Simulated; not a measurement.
**Starting-point dependence of the GW gap of CdSe (F-43m)**

How much of the starting functional survives in the G0W0 gap of CdSe (F-43m)?

Method: G0W0 on several functionals, plane waves, PAW.

In doubt: masses and optical values from hybrid runs of this build are listed as unsure (step 4), which bears on the screening that GW takes from such a start.

**1. Set-up**

The structure is cubic, space group F-43m (No. 216). The conventional cell has a = 6.050 Å, b = 6.050 Å, c = 6.050 Å, α = 90.00°, β = 90.00°, γ = 90.00°. Nearest to Cd lie 4 Se at 2.62 Å. Nearest to Se lie 4 Cd at 2.62 Å. Farther neighbours and most contacts between anions are not listed.

Geometry: measured lattice cell, ions relaxed with PBE; the structure entry is the Materials Project's. The runs that relaxed it are not among those shown.

**2. G0W0 on PBE**

Now the one-shot GW correction: screening in the RPA, then the self-energy of the levels asked for. This step takes PAW set soft_1 files.

This step: G0W0 on PBE, plane waves, PAW; PAW set soft_1.

input.yaml reads:

```yaml
crystal:
  lattice:
    - [0.0, 3.025, 3.025]
    - [3.025, 0.0, 3.025]
    - [3.025, 3.025, 0.0]
  atoms:
    - { symbol: Cd, position: [0.0, 0.0, 0.0] }
    - { symbol: Se, position: [0.75, 0.75, 0.75] }
kpoints:
  mp_grid: { grid: [4, 4, 4] }
hamiltonian:
  xc: pbe
  pseudopotentials: { kind: paw, paw: { folder: soft_1 } }
scf:
  occupations: { method: fixed }
gw:
  n_empty_bands: 165
  ecut_chi: 120
  qp_bands: [v2, c2]
  qp_kpoints: band_edges
  screening: { model: contour_deformation }
```

Launch:

```
> dft run input.yaml --threads 3 --pin off --max-ram 92160MiB --backend cuda --events-out ev --progress --plain --runs-dir out --devices 1 --max-vram 13GiB
```

Numbers of over 12 decimals in the logs are rounded to 6 here.

The log of the run:

```text
GPUs: using 1 of 1 available (devices: 1).
Engine: dft, x86_64-unknown-linux-gnu
Pseudopotentials: kind: paw
Pseudopotential: Cd, paw, valence charge 20, recommended cutoff 420 eV (normal), soft_1/Cd.paw
Pseudopotential: Se, paw, valence charge 16, recommended cutoff 420 eV (normal), soft_1/Se.paw
Functional definition: PBE
  parameter kappa = 0.804
  parameter beta = 0.066725
  exchange = pbe_x(kappa = kappa, mu = beta*pi^2/3)
  correlation = pbe_c(beta = beta)
device memory: the entry about to start is reckoned to put 1.0 GiB on a device that reports 49.3 GiB free (of which the cap on the GPU budget leaves the run 13.0 GiB)
GPU FFT provider: cuFFT
GPU libraries: cuBLAS 13.8.2, cuFFT 12.4.0, cuSOLVER 12.3.4
Crystal: 2 atoms, lattice volume = 55.361 Å³
Basis set: ecut = 420 eV, 1067 PW (Γ)
Bands: 22, of which v1, the nominal top of the filled ones, is band 18 counted from 1 (17 counted from 0)
Symmetry: 24 space group operations
Space group: F-43m (ITA 216), of the structure as read, at distance tolerance 3.8e-5 Å
k-points: 8 of 64 (time reversal used)
Non-local potential: Cd, projectors of the file, l = 0: 3, l = 1: 2, l = 2: 2, l = 3: 1
Non-local potential: Se, projectors of the file, l = 0: 2, l = 1: 2, l = 2: 3, l = 3: 1
PAW form: soft (Blöchl's): semilocal exchange-correlation on the pseudo side does not see the compensation charge
PAW one-centre angular grid: Cd, 590 points (default); XC on 64 Gauss nodes
PAW one-centre angular grid: Se, 590 points (default); XC on 64 Gauss nodes
Initial density: superposition of atomic densities (chi_scale 0.1, normalization cell, long waves kept (reshape's long-wave potential 0.00 eV rms))
Initial wavefunctions: pseudopotential atomic-orbital guess
GPU buffer pool allocated for 27000 grid points (all kernels)
GPU transforms: local potential and band sums: pruned to the plane-wave sphere, on 30×30×30
Functional: x = pbe(κ = 0.804, μ = 0.219515), c = pbe(β = 0.066725)
SCF iter   1: F=—  HF=-13725.299343 eV  |F-HF|=—  |Δ(HF+E_count)|=         —  Δρ=5.10e-2  dr2=1.37e0  ethr=3.10e-3  ⟨swp⟩=4.6  Hψ=648  notcnv=0  defer=13
preconditioner: auto → none  [insulator: Δε(μ)=0.324 eV  Ē_g=12.932 eV  n_scr=14 (ndim 8)  ℏωp=21.2 eV  f_vac=0.159  ε∞_Penn≈3.7]
SCF iter   2: F=—  HF=-13724.845638 eV  |F-HF|=—  |Δ(HF+E_count)|=   4.54e-1  Δρ=2.05e-2  dr2=1.82e-1  ethr=3.10e-3  ⟨swp⟩=4.0  Hψ=430  notcnv=0  defer=13
SCF iter   3: F=—  HF=-13724.787621 eV  |F-HF|=—  |Δ(HF+E_count)|=   5.80e-2  Δρ=9.25e-3  dr2=2.61e-2  ethr=5.05e-4  ⟨swp⟩=2.5  Hψ=287  notcnv=0  defer=13
SCF iter   4: F=—  HF=-13724.782760 eV  |F-HF|=—  |Δ(HF+E_count)|=   4.86e-3  Δρ=1.00e-3  dr2=2.72e-4  ethr=7.26e-5  ⟨swp⟩=2.2  Hψ=328  notcnv=0  defer=11
SCF iter   5: F=—  HF=-13724.782889 eV  |F-HF|=—  |Δ(HF+E_count)|=   1.28e-4  Δρ=1.54e-4  dr2=7.58e-6  ethr=7.56e-7  ⟨swp⟩=2.0  Hψ=307  notcnv=0  defer=13
SCF iter   6: F=—  HF=-13724.782900 eV  |F-HF|=—  |Δ(HF+E_count)|=   1.11e-5  Δρ=2.33e-5  dr2=3.31e-7  ethr=2.11e-8  ⟨swp⟩=2.0  Hψ=327  notcnv=0  defer=10
SCF iter   7: F=-13724.782900 eV  HF=-13724.782900 eV  |F-HF|=4.78e-9  |Δ(HF+E_count)|=   6.30e-8  Δρ=2.77e-6  dr2=3.12e-9  ethr=2.78e-10  ⟨swp⟩=5.1  Hψ=698  notcnv=0
SCF 1 converged in 7 iterations: F = -13724.782900 eV  dr2 = 3.12e-9
  greatest PAW one-centre occupation: 1.000 electrons in one spin orbital (limit 2), on the Cd atom at site 0 (counted from 0), in its partial waves of l = 0
device memory: the entry about to start is reckoned to put 1.6 GiB on a device that reports 49.7 GiB free (of which the cap on the GPU budget leaves the run 13.0 GiB)
NSCF: frozen V_eff on 8 k-points
the band table was solved once the SCF had ended and its energy, with any forces and stress, was formed, with the checks that follow a solve (814 applications of the Hamiltonian). They found nothing against the state; the energy, forces and stress were not computed again (output.eigenvalues in the input reference)
device memory: the entry about to start is reckoned to put 3.8 GiB on a device that reports 49.7 GiB free (of which the cap on the GPU budget leaves the run 13.0 GiB)
NSCF: frozen V_eff on 8 k-points
G₀W₀ screening: q 1/8
[... further progress lines ...]
device memory: the entry about to start is reckoned to put 0.3 GiB on a device that reports 40.7 GiB free (of which the cap on the GPU budget leaves the run 13.0 GiB)
NSCF: frozen V_eff on 1 k-points
SCF converged after 7 iterations
Free energy (F): -13724.782900 eV
Harris-Foulkes:  -13724.782900 eV  (|F-HF|=4.78e-9)
Internal energy: -13724.782900 eV  (E = F + TS)
E sigma→0 (E₀):  -13724.782900 eV
Fermi energy:    7.554551 eV
--- Per-component energies (eV) ---
  E_band       = -888.965941
  E_kinetic    = 552.343448
  E_local      = -6587.689964  (includes V_loc(G=0)·N_el)
  E_nonlocal   = -234.394814
  E_hartree    = 3206.497716
  E_xc         = -242.390904
  E_vxc        = -287.416331  (∫ρ·V_xc dr)
  E_paw        = -6229.079348  (= ΣΔE_a)
  E_vpaw       = -744.805954  (= ΣTr[D̂ρ^β])
  E_aug_tail   = -0.000045  (compensation charges beyond the density's cutoff)
  E_ewald      = -4190.068988
  E_smearing   = -0.000000  (= −TS)
  E_closure    = -0.000000  (closes the sum)
  Σ components = -13724.782900   (vs F -13724.782900, Δ=0.00e0)
--- Band table (eV; the first three rows and the last of 8) ---
  k-point 0: bands = [... 14 lower, -0.0661, 7.5546, 7.5546, 7.5546, 8.1811, 13.4797, 13.4797, 13.4797]
  k-point 1: bands = [... 14 lower, -0.0640, 4.8430, 7.1390, 7.1390, 9.8711, 13.5269, 14.0080, 14.0080]
  k-point 2: bands = [... 14 lower, 0.2434, 3.0669, 6.7812, 6.7812, 9.9559, 13.9950, 13.9950, 14.9943]
  k-point 7: bands = [... 14 lower, 0.4445, 3.4866, 5.2617, 5.2728, 12.6473, 12.7582, 14.0432, 15.1508]
--- G₀W₀: contour deformation, 8 samples at zero and on the imaginary axis and 3 off it, 64 q-points, 165 empty bands' worth ---
  eigenvalues of the whole cell's RPA ε∞ on this k-mesh (on a slab, of 1 + 4πα/V) = 37.5575, 37.5575, 37.5575; static W/v taken at q = 0 is 0.026626
  bands read: the sum over 183 bands ends inside a degenerate multiplet in 4 slots, whose members it reads at an even weight; the widest, k=0: bands 183 to 185 (counted from 1) at 1/3 each
  gw.qp_kpoints: band_edges: 5 of 8 stored k-points solved, in 1 pass; an edge of the gap read off the rows below is read off those points alone
    valence top: of the k-points left out ik 5 came nearest to being solved in a further pass, in band 18 (counted from 1, as in the quasiparticle table): it holds the edge there only if its correction is more favourable than any solved in that band by at least 0.798 eV; those differ by 0.125 eV
    conduction bottom: of the k-points left out ik 4 came nearest to being solved in a further pass, in band 19 (counted from 1, as in the quasiparticle table): it holds the edge there only if its correction is more favourable than any solved in that band by at least 2.906 eV; those differ by 0.234 eV
  `?` marks the rows in doubt; gw_qp.tsv's column doubts and the gw_qp event give each row's grounds
    ik  band        ε_KS         Σx   Σc(E_QP)       V_xc       Z   E_QP_lin       E_QP  E_QP is
     0    17      7.5546   -20.1402     2.1027   -17.5216  0.7175     7.0139     7.0387  root
     0    18      7.5546   -20.1402     2.1027   -17.5216  0.7175     7.0139     7.0387  root
     0    19      8.1811    -8.9327    -3.7765   -12.7715  0.7460     8.2437     8.2434  root
     0    20     13.4797    -6.6315    -4.4582   -11.2093  0.7285    13.6002    13.5993  root
     1    17      7.1390   -19.4908     2.1847   -16.7577  0.7149     6.5606     6.5907  root
     1    18      7.1390   -19.4908     2.1847   -16.7577  0.7149     6.5606     6.5907  root
     1    19      9.8711    -8.8856    -3.9430   -12.9321  0.7391     9.9752     9.9746  root
     1    20     13.5269    -7.3359    -4.4780   -11.8829  0.7205    13.5961    13.5958  root
     2    17      6.7812   -18.9860     2.2811   -16.1297  0.7117     6.1706     6.2060  root
     2    18      6.7812   -18.9860     2.2811   -16.1297  0.7117     6.1706     6.2060  root
     2    19      9.9559    -8.2728    -4.0443   -12.4356  0.7429    10.0752    10.0744  root
     2    20     13.9950    -6.6933    -4.4620   -11.2491  0.7244    14.0893    14.0888  root
     3    17      6.4883   -18.5666     2.3296   -15.6477  0.7091     5.8598     5.8990  root
     3    18      6.4883   -18.5666     2.3296   -15.6477  0.7091     5.8598     5.8990  root
     3    19     10.8801    -9.1805    -3.9945   -13.2694  0.7322    10.9750    10.9745  root
     3    20     11.7530    -6.9117    -4.1647   -11.1424  0.7397    11.8191    11.8189  root
     6    17      5.6451   -17.4452     2.5670   -14.2375  0.6985     4.9589     5.0043  root ?
     6    18      5.6451   -17.4452     2.5670   -14.2375  0.6985     4.9589     5.0043  root ?
     6    19     10.6548    -6.2623    -3.7288    -9.8753  0.7496    10.5398    10.5390  root
     6    20     11.3235    -8.6331    -4.1151   -12.8866  0.7367    11.4631    11.4618  root
```

Elapsed: 10 s, on 1 × NVIDIA H100 80GB HBM3 (shared by 6 runs) with 3 threads of AMD EPYC 7R13 (Zen 3), shared host; peak memory 1.1 GiB.

Numbers from this step:

* bands summed: 183
* RPA ε∞ on this mesh (eigenvalues): 37.56, 37.56, 37.56
* plane waves in the screening matrix: 169
* q-points in the mesh: 64
* G0W0 gap on the mesh: 1.205 eV
* k of the valence top: 0, 0, 0
* k of the conduction bottom: 0, 0, 0
* starting gap on the mesh: 0.6266 eV
* Z at the valence top: 0.7175
* Z at the conduction bottom: 0.7460
* least direct G0W0 gap on the computed points: 1.205 eV

The gap on the mesh goes from 0.63 eV to 1.20 eV, a correction of +0.58 eV. Between the two edge states, bare exchange in place of the xc potential would open the gap by 6.46 eV, and correlation takes back 5.88 eV.

**3. G0W0 on r2SCAN**

One-shot GW remembers its start. Another functional's orbitals and levels show by how much.

This step: G0W0 on r2SCAN, plane waves, PAW; PAW set soft_1.

Changes to input.yaml since step 2:

```diff
@@ -11,3 +11,3 @@
 hamiltonian:
-  xc: pbe
+  xc: r2scan
   pseudopotentials: { kind: paw, paw: { folder: soft_1 } }
```

The log of the run:

```text
GPUs: using 1 of 1 available (devices: 1).
[...]
GPU FFT provider: cuFFT
GPU libraries: cuBLAS 13.8.2, cuFFT 12.4.0, cuSOLVER 12.3.4
Crystal: 2 atoms, lattice volume = 55.361 Å³
Basis set: ecut = 500 eV, 1411 PW (Γ), exchange–correlation on 128×128×128 points (64 copies of the dense FFT grid, shifted against one another)
Bands: 22, of which v1, the nominal top of the filled ones, is band 18 counted from 1 (17 counted from 0)
[... 1 set-up line as in the run before ...]
[...]
k-points: 8 of 64 (time reversal used)
[...]
GPU buffer pool allocated for 32768 grid points (all kernels)
[...]
SCF iter   1: F=—  HF=-13748.222625 eV  |F-HF|=—  |Δ(HF+E_count)|=         —  Δρ=5.20e-2  dr2=1.30e0  dr2_τ=3.28e-3  ethr=3.10e-3  ⟨swp⟩=4.6  Hψ=653  notcnv=0  defer=14
[...]
SCF iter   8: F=-13747.852976 eV  HF=-13747.852976 eV  |F-HF|=3.20e-10  |Δ(HF+E_count)|=   6.96e-8  Δρ=1.01e-6  dr2=1.91e-10  dr2_τ=4.34e-11  ethr=2.67e-10  ⟨swp⟩=3.9  Hψ=520  notcnv=0
SCF 1 converged in 8 iterations: F = -13747.852976 eV  dr2 = 1.91e-10
[...]
NSCF: frozen V_eff on 8 k-points
[...]
G₀W₀ screening: q 1/8
[... further progress lines ...]
[...]
SCF converged after 8 iterations
Free energy (F): -13747.852976 eV
[...]
Internal energy: -13747.852976 eV  (E = F + TS)
E sigma→0 (E₀):  -13747.852976 eV
Fermi energy:    7.253717 eV
[...]
--- Band table (eV; the first three rows and the last of 8) ---
  k-point 0: bands = [... 14 lower, -0.5991, 7.2537, 7.2537, 7.2537, 8.3662, 13.7221, 13.7221, 13.7221]
  k-point 1: bands = [... 14 lower, -0.5966, 4.5734, 6.8354, 6.8354, 10.0331, 13.6775, 14.2457, 14.2457]
  k-point 2: bands = [... 14 lower, -0.2767, 2.7303, 6.4718, 6.4718, 10.1323, 14.1803, 14.1803, 15.0884]
  k-point 7: bands = [... 14 lower, -0.0692, 3.1957, 4.9145, 4.9450, 12.7546, 12.8465, 14.3351, 15.2775]
[...]
0    17      7.2537   -20.2206     1.9810   -17.8905  0.7455     6.8986     6.9046  root
     0    18      7.2537   -20.2206     1.9810   -17.8905  0.7455     6.8986     6.9046  root
     0    19      8.3662    -8.5997    -3.7399   -12.4066  0.7739     8.4333     8.4331  root
     0    20     13.7221    -6.5695    -4.2872   -10.9557  0.7572    13.8216    13.8211  root
     1    17      6.8354   -19.5859     2.0490   -17.1483  0.7429     6.4390     6.4469  root
     1    18      6.8354   -19.5859     2.0490   -17.1483  0.7429     6.4390     6.4469  root
     1    19     10.0331    -8.6232    -3.8949   -12.6593  0.7674    10.1752    10.1743  root
     1    20     13.6775    -7.1262    -4.3216   -11.5527  0.7502    13.7828    13.7824  root
[...]
6    17      5.3133   -17.5271     2.3750   -14.6570  0.7278     4.8034     4.8183  root
     6    18      5.3133   -17.5271     2.3750   -14.6570  0.7278     4.8034     4.8183  root
     6    19     10.6747    -6.0876    -3.6223    -9.6833  0.7775    10.6481    10.6480  root
     6    20     11.4232    -8.4071    -4.0062   -12.6325  0.7659    11.6446    11.6424  root
```

Wall time 8.3 s (1 × NVIDIA H100 80GB HBM3 (shared by 6 runs) with 3 threads); peak memory 1.2 GiB; 9.6 s of CPU time.

Numbers from this step:

- bands summed: 183
- RPA ε∞ on this mesh (eigenvalues): 12.13, 12.13, 12.13
- plane waves in the screening matrix: 169
- q-points in the mesh: 64
- G0W0 gap on the mesh: 1.528 eV
- k of the valence top: 0, 0, 0
- k of the conduction bottom: 0, 0, 0
- starting gap on the mesh: 1.112 eV
- Z at the valence top: 0.7455
- Z at the conduction bottom: 0.7739
- least direct G0W0 gap on the computed points: 1.528 eV

Against the run with 4×4×4 mesh, 165 empty bands, screening to 120 eV, PAW set soft_1 files on PBE, the gap moves by +0.32 eV, while the start moved by +0.49 eV.

**4. G0W0 on HSE06**

This step: G0W0 on HSE06, plane waves, PAW; PAW set soft_1.

Changes to input.yaml since step 3:

```diff
@@ -11,3 +11,3 @@
 hamiltonian:
-  xc: r2scan
+  xc: hse06
   pseudopotentials: { kind: paw, paw: { folder: soft_1 } }
```

The log of the run:

```text
GPUs: using 1 of 1 available (devices: 1).
[...]
davidson cushion auto → on  (no smearing: the cushion is to keep the highest requested band from converging to the state above it; pin scf.eigensolver.cushion to override)
[...]
GPU FFT provider: cuFFT
GPU libraries: cuBLAS 13.8.2, cuFFT 12.4.0, cuSOLVER 12.3.4
Crystal: 2 atoms, lattice volume = 55.361 Å³
Basis set: ecut = 420 eV, 1067 PW (Γ)
[...]
1    19     10.2656    -8.3851    -3.7992   -12.2215  0.7954    10.3029    10.3029  root
     1    20     13.9760    -7.0244    -4.1776   -11.1646  0.7780    13.9386    13.9385  root
[...]
6    17      4.9194   -17.3769     2.1535   -14.8909  0.7581     4.5836     4.5870  root
     6    18      4.9194   -17.3769     2.1535   -14.8909  0.7581     4.5836     4.5870  root
     6    19     10.8773    -5.9338    -3.5312    -9.3553  0.8045    10.7678    10.7675  root
     6    20     11.7152    -8.0602    -3.8672   -11.9896  0.7943    11.7775    11.7774  root
[key lines of the parts left out:]
Free energy (F): -13730.160085 eV
Fermi energy:    6.957569 eV
```

Elapsed: 25 s, on 1 × NVIDIA H100 80GB HBM3 (shared by 6 runs) with 3 threads; peak memory 1.3 GiB.

This step gave:

```yaml
bands_summed: 183
rpa_eps_infinity_on_this_mesh_eigenvalues: 7.831, 7.831, 7.831
plane_waves_in_the_screening_matrix: 169
g0w0_gap_on_the_mesh: 1.846 eV
k_of_the_valence_top: 0, 0, 0
k_of_the_conduction_bottom: 0, 0, 0
starting_gap_on_the_mesh: 1.601 eV
least_direct_g0w0_gap_on_the_computed_points: 1.846 eV
```

Against the run with 4×4×4 mesh, 165 empty bands, screening to 120 eV, PAW set soft_1 files on r2SCAN, the gap moves by +0.32 eV, while the start moved by +0.49 eV.

**5. Side by side**

All on the 4×4×4 mesh with 165 empty bands and screening to 120 eV. Times are wall times on 1 × NVIDIA H100 80GB HBM3 (shared by 6 runs) with 3 threads of AMD EPYC 7R13 (Zen 3), shared host, good to a factor of about two.

```
 start  starting gap (eV)  shift (eV)  G0W0 gap (eV)  RPA ε∞ (harmonic mean)  Z (valence, conduction)   time
   PBE               0.63       +0.58           1.20                   37.56               0.72, 0.75   10 s
r2SCAN               1.11       +0.42           1.53                   12.13               0.75, 0.77  8.3 s
 HSE06               1.60       +0.25           1.85                    7.83               0.77, 0.80   25 s
```

How the two edges are built up, in eV (the quasiparticle level is the starting level plus Σx plus Σc less Vxc):

```
   run               edge  start      Σx     Σc     Vxc     Z    QP
   PBE        valence top   7.55  -20.14   2.10  -17.52  0.72  7.04
   PBE  conduction bottom   8.18   -8.93  -3.78  -12.77  0.75  8.24
r2SCAN        valence top   7.25  -20.22   1.98  -17.89  0.75  6.90
r2SCAN  conduction bottom   8.37   -8.60  -3.74  -12.41  0.77  8.43
 HSE06        valence top   6.96  -19.89   1.80  -17.85  0.77  6.72
 HSE06  conduction bottom   8.56   -8.45  -3.66  -12.11  0.80  8.56
```

For a hybrid start, Vxc holds its share of exact exchange.

**6. Outcome**

```
G0W0@PBE     : 1.20 eV (start 0.63 eV)
G0W0@r2SCAN  : 1.53 eV (start 1.11 eV)
G0W0@HSE06   : 1.85 eV (start 1.60 eV)
known limits : not at the basis limit; mesh may overstate the screening; no spin-orbit coupling; coarse k mesh
```

The starting gaps span 0.97 eV and the G0W0 gaps 0.64 eV. Between PBE and HSE06, 0.64 eV of the 0.97 eV survives, 66 %. HSE06 screens less than PBE (ε∞ 7.83 against 37.56). Of the 0.64 eV by which its G0W0 gap is higher, the correlation part gives +0.42 eV, and exchange with the one-particle terms, which follow the orbitals, +0.22 eV. The smallest correction, +0.25 eV, is on HSE06, the start nearest to reproducing itself. Bands and cutoff are finite, so the gap is not at the basis limit. The miss can reach some tenths of an eV and take either sign; the mesh is an error of its own. The 4×4×4 mesh is coarse for this cell (its supercell is 17 Å along the shortest edge). The RPA ε∞ on it, from the PBE start, is 37.56; such meshes misread the long-range screening, most where the gap is narrow. For the PBE start: The RPA ε∞ on this mesh reaches over 25; with a narrow direct gap a coarse mesh can overstate it, and the correction is then too small. The many-body steps are scalar-relativistic: spin-orbit coupling is not in them.

[Paths, hosts, dates, memory and timing lines, banners, echoed tables and standing remarks are left out of the program output.]

[Logs are printed without paths, hosts, clocks, repeated set-up lines and the standing remarks that a program may print on its own settings, such as how far it seeks lower states.]

[Runs of the session that timed out or met a known fault of the program may be left out.]

[Cells called generated may have been cut or substituted from an entry of the Crystallography Open Database or the Materials Project.]

[Hosts, paths, dates, database ids (printed as entryN), source tags and the programs' standing remarks are cut or masked in the printed files.]
